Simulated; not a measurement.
# Preparing ScOF (P2_1/c) as a host crystal, part 3 of 3

Aim: the runs on the perfect crystal ScOF (P2_1/c) that a defect calculation needs first.

Plane-wave PAW DFT, PBEsol; single point of the host's primitive cell on a dense mesh (the session's first sound run).

So far: The starting structure; Primitive cell on a dense mesh; Self-consistent run; Defect free supercell relaxed from its symmetric sites.

## 5. Defect free supercell relaxed from displaced atoms

This step: plane-wave PAW DFT, PBEsol; relaxation of the defect-free supercell from random displacements, a test of the host's stability.

Contents of pristine.rattled/input.yaml:

```yaml
crystal:
  lattice:
    - [10.3075257872, 0.0, -0.011161744]
    - [5.1537628936, 10.2489795616, -0.005580872]
    - [-1.79849901, 0.0, 10.2705875396]
  atoms:
    - { symbol: Sc, position: [0.227859214, 0.236010292, 0.1440173305] }
    - { symbol: Sc, position: [0.477859214, 0.736010292, 0.1440173305] }
    - { symbol: Sc, position: [0.161130494, 0.986010292, 0.1059826695] }
    - { symbol: Sc, position: [0.411130494, 0.486010292, 0.1059826695] }
    - { symbol: Sc, position: [0.022140786, 0.263989708, 0.3559826695] }
    - { symbol: Sc, position: [0.272140786, 0.763989708, 0.3559826695] }
    - { symbol: Sc, position: [0.088869506, 0.513989708, 0.3940173305] }
    - { symbol: Sc, position: [0.338869506, 0.013989708, 0.3940173305] }
    - { symbol: O, position: [0.0852987803, 0.3731033193, 0.0059717716] }
    - { symbol: O, position: [0.3352987803, 0.8731033193, 0.0059717716] }
    - { symbol: O, position: [0.1665979004, 0.1231033193, 0.2440282284] }
    - { symbol: O, position: [0.4165979004, 0.6231033193, 0.2440282284] }
    - { symbol: O, position: [0.1647012197, 0.1268966807, 0.4940282284] }
    - { symbol: O, position: [0.4147012197, 0.6268966807, 0.4940282284] }
    - { symbol: O, position: [0.0834020996, 0.3768966807, 0.2559717716] }
    - { symbol: O, position: [0.3334020996, 0.8768966807, 0.2559717716] }
    - { symbol: F, position: [0.139551136, 0.6636310858, 0.3295299615] }
    - { symbol: F, position: [0.389551136, 0.1636310858, 0.3295299615] }
    - { symbol: F, position: [0.0718177783, 0.9136310858, 0.4204700385] }
    - { symbol: F, position: [0.3218177783, 0.4136310858, 0.4204700385] }
    - { symbol: F, position: [0.110448864, 0.8363689142, 0.1704700385] }
    - { symbol: F, position: [0.360448864, 0.3363689142, 0.1704700385] }
    - { symbol: F, position: [0.1781822217, 0.5863689142, 0.0795299615] }
    - { symbol: F, position: [0.4281822217, 0.0863689142, 0.0795299615] }
    - { symbol: Sc, position: [0.227859214, 0.236010292, 0.6440173305] }
    - { symbol: Sc, position: [0.477859214, 0.736010292, 0.6440173305] }
    - { symbol: Sc, position: [0.161130494, 0.986010292, 0.6059826695] }
    - { symbol: Sc, position: [0.411130494, 0.486010292, 0.6059826695] }
    - { symbol: Sc, position: [0.022140786, 0.263989708, 0.8559826695] }
    - { symbol: Sc, position: [0.272140786, 0.763989708, 0.8559826695] }
[... 60 atom lines left out ...]
    - { symbol: F, position: [0.5718177783, 0.9136310858, 0.9204700385] }
    - { symbol: F, position: [0.8218177783, 0.4136310858, 0.9204700385] }
    - { symbol: F, position: [0.610448864, 0.8363689142, 0.6704700385] }
    - { symbol: F, position: [0.860448864, 0.3363689142, 0.6704700385] }
    - { symbol: F, position: [0.6781822217, 0.5863689142, 0.5795299615] }
    - { symbol: F, position: [0.9281822217, 0.0863689142, 0.5795299615] }
basis:
  ecutwfc: 420
  xc_grid: 2
hamiltonian:
  xc: pbesol
kpoints:
  mp_grid: { grid: [1, 1, 1] }
scf:
  occupations: { method: fermi_dirac, width: 0.01 }
  max_iter: 80
output:
  forces: true
relax:
  f_tol: 0.01
  max_steps: 120
  random_displacement: { amplitude: 0.08, seed: 57 }
checkpoint:
  write: "../pristine.rattled.run"
  compress: false
  write_wavefunctions: false
  write_every: 100000
```

On the command line:

```sh
dft run input.yaml --threads 4 --pin off --max-ram 7536MiB --backend cpu --events-out ev --progress --plain --runs-dir out
```

Numbers of over 12 decimals in the logs are rounded to 6 here.

Log:

```text
[...]
Crystal: 96 atoms, lattice volume = 1084.796 Å³
Basis set: ecut = 420 eV, 21205 PW (Γ), exchange–correlation on 144×160×144 points (8 copies of the dense FFT grid, shifted against one another)
Bands: 480, of which v1, the nominal top of the filled ones, is band 384 counted from 1 (383 counted from 0)
Symmetry: 1 space group operations
k-points: 1
[...]
SCF iter   1: F=—  HF=-111317.166647 eV  |F-HF|=—  |Δ(HF+E_count)|=         —  Δρ=1.67e-2  dr2=2.28e0  ethr=1.77e-3  ⟨swp⟩=4.0  Hψ=1726  notcnv=0  defer=45
[...]
SCF iter   8: F=-111316.600124 eV  HF=-111316.600124 eV  |F-HF|=7.44e-7  |Δ(HF+E_count)|=   6.30e-6  Δρ=1.19e-5  dr2=1.78e-6  ethr=3.26e-10  ⟨swp⟩=2.0  Hψ=1452  notcnv=0
SCF 1 converged in 8 iterations: F = -111316.600124 eV  dr2 = 1.78e-6
[...]
relax step   1: F+E_penalty+E_count = -111316.60012425 eV  Δ(F+E_penalty+E_count) = +0.000e0 eV  max|allowed force component| = 1.893e0 eV/Å  Δτ_max = 0.0000 Å  (8 SCF iters, dr2 threshold 2.50e-6 eV, accepted)
[... the SCF cycles and remarks between the steps are left out from here to the last step ...]
relax step   2: F+E_penalty+E_count = -111319.39014453 eV  Δ(F+E_penalty+E_count) = -2.790e0 eV  max|allowed force component| = 1.301e0 eV/Å  Δτ_max = 0.1128 Å  (7 SCF iters, dr2 threshold 1.00e-4 eV, accepted)
relax step   3: F+E_penalty+E_count = -111320.27090773 eV  Δ(F+E_penalty+E_count) = -8.808e-1 eV  max|allowed force component| = 5.006e-2 eV/Å  Δτ_max = 0.0990 Å  (6 SCF iters, dr2 threshold 1.00e-4 eV, accepted)
relax step   4: F+E_penalty+E_count = -111320.27092771 eV  Δ(F+E_penalty+E_count) = -1.999e-5 eV  max|allowed force component| = 4.978e-2 eV/Å  Δτ_max = 0.0000 Å  (5 SCF iters, accepted)
relax step   5: F+E_penalty+E_count = -111320.27440064 eV  Δ(F+E_penalty+E_count) = -3.473e-3 eV  max|allowed force component| = 3.670e-3 eV/Å  Δτ_max = 0.0154 Å  (7 SCF iters, dr2 threshold 1.55e-7 eV, accepted)
[...]
SCF iter   3: F=-111320.274401 eV  HF=-111320.274401 eV  |F-HF|=6.23e-9  |Δ(HF+E_count)|=   1.24e-9  Δρ=1.38e-6  dr2=9.99e-9  ethr=4.56e-12  ⟨swp⟩=2.0  Hψ=1288  notcnv=0
SCF 6 converged in 3 iterations: F = -111320.274401 eV  dr2 = 9.99e-9
relax step   6: F+E_penalty+E_count = -111320.27440065 eV  Δ(F+E_penalty+E_count) = -1.735e-8 eV  max|allowed force component| = 3.672e-3 eV/Å  Δτ_max = 0.0000 Å  (3 SCF iters, accepted)
SCF converged after 3 iterations
Free energy (F): -111320.274401 eV
[...]
Internal energy: -111320.274401 eV  (E = F + TS)
E sigma→0 (E₀):  -111320.274401 eV
Fermi energy:    9.751253 eV
[...]
--- Forces (eV/Å), atoms counted from 1 ---
  atom   1  Sc     0.00224773     0.00040236     0.00051959
  atom   2  Sc     0.00134943    -0.00264401     0.00078860
  atom   3  Sc    -0.00057697    -0.00100270    -0.00038759
  atom   4  Sc    -0.00071396    -0.00225775    -0.00102576
  atom   5  Sc    -0.00116263    -0.00192200    -0.00306535
  atom   6  Sc    -0.00086046    -0.00223123    -0.00288560
  atom   7  Sc     0.00150123     0.00125087    -0.00305190
  atom   8  Sc    -0.00048273     0.00269506    -0.00316404
  atom   9  O      0.00087377    -0.00126212    -0.00035261
  atom  10  O      0.00062609     0.00131340    -0.00032441
  atom  11  O     -0.00023133    -0.00057248     0.00086850
  atom  12  O      0.00082055     0.00042671     0.00069192
  atom  13  O      0.00022066    -0.00058926    -0.00043040
  atom  14  O      0.00028732     0.00128553    -0.00023806
  atom  15  O      0.00106240    -0.00067780     0.00196931
  atom  16  O     -0.00016595     0.00239317     0.00190263
  atom  17  F      0.00051623    -0.00243117    -0.00092890
  atom  18  F     -0.00209757    -0.00027618     0.00154378
  atom  19  F      0.00126955    -0.00060482     0.00071520
  atom  20  F      0.00052052    -0.00035815     0.00059363
  atom  21  F      0.00087336    -0.00141129     0.00108929
  atom  22  F     -0.00097965     0.00084439    -0.00020948
  atom  23  F     -0.00115177     0.00122385    -0.00269900
  atom  24  F     -0.00163089     0.00046904    -0.00078173
  atom  25  Sc     0.00023822     0.00184285     0.00048687
  atom  26  Sc    -0.00284587     0.00035666    -0.00330235
  atom  27  Sc    -0.00023517     0.00054337    -0.00072087
  atom  28  Sc     0.00237661     0.00041039     0.00075814
  atom  29  Sc    -0.00039234     0.00186905     0.00162793
  atom  30  Sc    -0.00234543    -0.00248299     0.00282884
  atom  31  Sc     0.00128241    -0.00036041     0.00366565
  atom  32  Sc     0.00035113    -0.00029045     0.00325702
  atom  33  O     -0.00209576     0.00148750     0.00094265
  atom  34  O      0.00039209     0.00123255     0.00192908
  atom  35  O     -0.00161925    -0.00046139     0.00117763
  atom  36  O      0.00017004    -0.00085457    -0.00048984
  atom  37  O     -0.00019974     0.00036945    -0.00054790
  atom  38  O      0.00148759     0.00195849    -0.00047071
  atom  39  O     -0.00051657    -0.00048093    -0.00048141
  atom  40  O      0.00181073     0.00136794    -0.00059349
[...]
atom  85  O      0.00083509    -0.00006745    -0.00041095
  atom  86  O      0.00022114    -0.00028857     0.00089267
  atom  87  O      0.00100441    -0.00044755    -0.00028621
  atom  88  O     -0.00019931    -0.00063606    -0.00052225
  atom  89  F      0.00021348     0.00124512     0.00202225
  atom  90  F      0.00032712     0.00019330    -0.00114926
  atom  91  F      0.00033505    -0.00161723    -0.00160039
  atom  92  F      0.00038641    -0.00072024    -0.00106246
  atom  93  F      0.00068030    -0.00072144    -0.00033183
  atom  94  F     -0.00071286    -0.00039308    -0.00105077
  atom  95  F     -0.00039237    -0.00010658     0.00068581
  atom  96  F      0.00093031    -0.00091030     0.00084896
  max |Σ_I F_I| component: 3.19e-5 eV/Å
--- Relaxed structure (6 steps of the walk, 6 accepted, 0 SCFs on fresh bases) ---
  F+E_penalty+E_count = -111320.27440065 eV   max|allowed force component| = 3.672e-3 eV/Å
  atoms:
    - { symbol: Sc, position: [0.227721, 0.235906, 0.144513] }
    - { symbol: Sc, position: [0.477696, 0.735925, 0.144538] }
    - { symbol: Sc, position: [0.161010, 0.985933, 0.106538] }
    - { symbol: Sc, position: [0.411006, 0.485920, 0.106596] }
    - { symbol: Sc, position: [0.022002, 0.263956, 0.356543] }
    - { symbol: Sc, position: [0.271991, 0.763951, 0.356579] }
    - { symbol: Sc, position: [0.088701, 0.513941, 0.394509] }
    - { symbol: Sc, position: [0.338740, 0.013901, 0.394550] }
    - { symbol: O, position: [0.085024, 0.373028, 0.006547] }
    - { symbol: O, position: [0.335035, 0.873022, 0.006574] }
    - { symbol: O, position: [0.166597, 0.123036, 0.244487] }
    - { symbol: O, position: [0.416567, 0.623039, 0.244536] }
    - { symbol: O, position: [0.164700, 0.126817, 0.494489] }
    - { symbol: O, position: [0.414688, 0.626814, 0.494536] }
    - { symbol: O, position: [0.083111, 0.376830, 0.256536] }
    - { symbol: O, position: [0.333129, 0.876812, 0.256575] }
    - { symbol: F, position: [0.139266, 0.663832, 0.330336] }
    - { symbol: F, position: [0.389465, 0.163609, 0.330193] }
    - { symbol: F, position: [0.071561, 0.913743, 0.420839] }
    - { symbol: F, position: [0.321556, 0.413706, 0.420799] }
    - { symbol: F, position: [0.110282, 0.836225, 0.170804] }
    - { symbol: F, position: [0.360386, 0.336107, 0.170843] }
    - { symbol: F, position: [0.178169, 0.586089, 0.080383] }
    - { symbol: F, position: [0.428162, 0.086176, 0.080197] }
    - { symbol: Sc, position: [0.227750, 0.235895, 0.644507] }
    - { symbol: Sc, position: [0.477749, 0.735895, 0.644575] }
    - { symbol: Sc, position: [0.161010, 0.985914, 0.606532] }
    - { symbol: Sc, position: [0.410987, 0.485909, 0.606555] }
    - { symbol: Sc, position: [0.022014, 0.263935, 0.856517] }
    - { symbol: Sc, position: [0.271990, 0.763954, 0.856543] }
    - { symbol: Sc, position: [0.088721, 0.513927, 0.894497] }
    - { symbol: Sc, position: [0.338721, 0.013935, 0.894510] }
    - { symbol: O, position: [0.085069, 0.373021, 0.506548] }
    - { symbol: O, position: [0.335040, 0.873008, 0.506583] }
    - { symbol: O, position: [0.166619, 0.123033, 0.744472] }
    - { symbol: O, position: [0.416565, 0.623039, 0.744519] }
    - { symbol: O, position: [0.164707, 0.126817, 0.994474] }
    - { symbol: O, position: [0.414648, 0.626813, 0.994521] }
    - { symbol: O, position: [0.083154, 0.376827, 0.756550] }
    - { symbol: O, position: [0.333119, 0.876818, 0.756579] }
    - { symbol: F, position: [0.139399, 0.663671, 0.830313] }
    - { symbol: F, position: [0.389448, 0.163658, 0.830204] }
    - { symbol: F, position: [0.071580, 0.913694, 0.920826] }
    - { symbol: F, position: [0.321585, 0.413641, 0.920883] }
    - { symbol: F, position: [0.110355, 0.836136, 0.670839] }
    - { symbol: F, position: [0.360331, 0.336175, 0.670848] }
    - { symbol: F, position: [0.178129, 0.586144, 0.580241] }
    - { symbol: F, position: [0.428150, 0.086188, 0.580206] }
    - { symbol: Sc, position: [0.727717, 0.235921, 0.144544] }
    - { symbol: Sc, position: [0.977714, 0.735935, 0.144490] }
    - { symbol: Sc, position: [0.661024, 0.985906, 0.106490] }
    - { symbol: Sc, position: [0.911019, 0.485922, 0.106497] }
    - { symbol: Sc, position: [0.522004, 0.263922, 0.356548] }
    - { symbol: Sc, position: [0.772019, 0.763936, 0.356509] }
    - { symbol: Sc, position: [0.588710, 0.513941, 0.394585] }
    - { symbol: Sc, position: [0.838709, 0.013949, 0.394517] }
    - { symbol: O, position: [0.585009, 0.373026, 0.006600] }
    - { symbol: O, position: [0.835037, 0.873023, 0.006533] }
    - { symbol: O, position: [0.666585, 0.123025, 0.244471] }
    - { symbol: O, position: [0.916588, 0.623034, 0.244452] }
    - { symbol: O, position: [0.664711, 0.126825, 0.494487] }
    - { symbol: O, position: [0.914690, 0.626830, 0.494459] }
    - { symbol: O, position: [0.583122, 0.376825, 0.256622] }
    - { symbol: O, position: [0.833147, 0.876839, 0.256536] }
    - { symbol: F, position: [0.639488, 0.663566, 0.330157] }
    - { symbol: F, position: [0.889405, 0.163667, 0.330155] }
    - { symbol: F, position: [0.571599, 0.913560, 0.420926] }
    - { symbol: F, position: [0.821591, 0.413565, 0.420982] }
    - { symbol: F, position: [0.610292, 0.836220, 0.170893] }
    - { symbol: F, position: [0.860178, 0.336325, 0.170936] }
    - { symbol: F, position: [0.678104, 0.586293, 0.080119] }
    - { symbol: F, position: [0.928140, 0.086258, 0.080178] }
    - { symbol: Sc, position: [0.727718, 0.235933, 0.644569] }
    - { symbol: Sc, position: [0.977739, 0.735905, 0.644496] }
    - { symbol: Sc, position: [0.661029, 0.985914, 0.606545] }
    - { symbol: Sc, position: [0.911022, 0.485916, 0.606524] }
    - { symbol: Sc, position: [0.521990, 0.263939, 0.856556] }
    - { symbol: Sc, position: [0.772015, 0.763918, 0.856480] }
    - { symbol: Sc, position: [0.588673, 0.513953, 0.894555] }
    - { symbol: Sc, position: [0.838718, 0.013955, 0.894507] }
    - { symbol: O, position: [0.585026, 0.373031, 0.506623] }
    - { symbol: O, position: [0.835053, 0.873043, 0.506543] }
    - { symbol: O, position: [0.666575, 0.123029, 0.744491] }
    - { symbol: O, position: [0.916598, 0.623037, 0.744461] }
    - { symbol: O, position: [0.664706, 0.126817, 0.994481] }
    - { symbol: O, position: [0.914700, 0.626825, 0.994437] }
    - { symbol: O, position: [0.583106, 0.376836, 0.756604] }
    - { symbol: O, position: [0.833157, 0.876825, 0.756546] }
    - { symbol: F, position: [0.639457, 0.663585, 0.830099] }
    - { symbol: F, position: [0.889402, 0.163673, 0.830225] }
    - { symbol: F, position: [0.571582, 0.913644, 0.920877] }
    - { symbol: F, position: [0.821570, 0.413644, 0.920911] }
    - { symbol: F, position: [0.610270, 0.836251, 0.670911] }
    - { symbol: F, position: [0.860298, 0.336244, 0.670943] }
    - { symbol: F, position: [0.678148, 0.586248, 0.580166] }
    - { symbol: F, position: [0.928133, 0.086234, 0.580219] }
```

Wall time 31 s (4 threads of Intel Xeon 6975P-C (Granite Rapids), shared host); peak memory 1.8 GiB; 1.9 min of CPU time.

Relaxation path:

```
step  energy less that of the first step (eV)  largest force component (eV/Å)
   1                                   0.0000                          1.8926
   2                                  -2.7900                          1.3014
   3                                  -3.6708                          0.0501
   4                                  -3.6708                          0.0498
   5                                  -3.6743                          0.0037
   6                                  -3.6743                          0.0037
```

The relaxation ends 38 meV an atom lower than the displaced start, with a largest force component of 0.0037 eV/Å.

## 6. Results

```yaml
supercell_relaxed_in_its_symmetry_less_the_displaced_and_relaxed_one: 0.000 eV
energy_an_atom_at_the_zone_centre_alone_less_that_on_the_dense_mesh: 0.002 eV
```

What this shows: Step 5: The energy fell by 3.674 eV from the randomly displaced start; the atoms end within 0.005 Å of the sites as typed, once the mean shift is taken out. The displaced cell ends within 0.01 eV of the symmetric one relaxed in its symmetry, so no lower structure shows in this supercell. All at zero temperature.

[Logs are printed without paths, hosts, clocks, repeated set-up lines and the standing remarks that a program may print on its own settings, such as how far it seeks lower states.]

[Hosts, paths, dates, database ids (printed as entryN), source tags and the programs' standing remarks are cut or masked in the printed files.]

[Runs of the host that timed out are not shown.]

[For some hosts the program warned that the k-mesh of the response run may be too coarse for force constants and the static dielectric constant; such warnings are not always shown.]
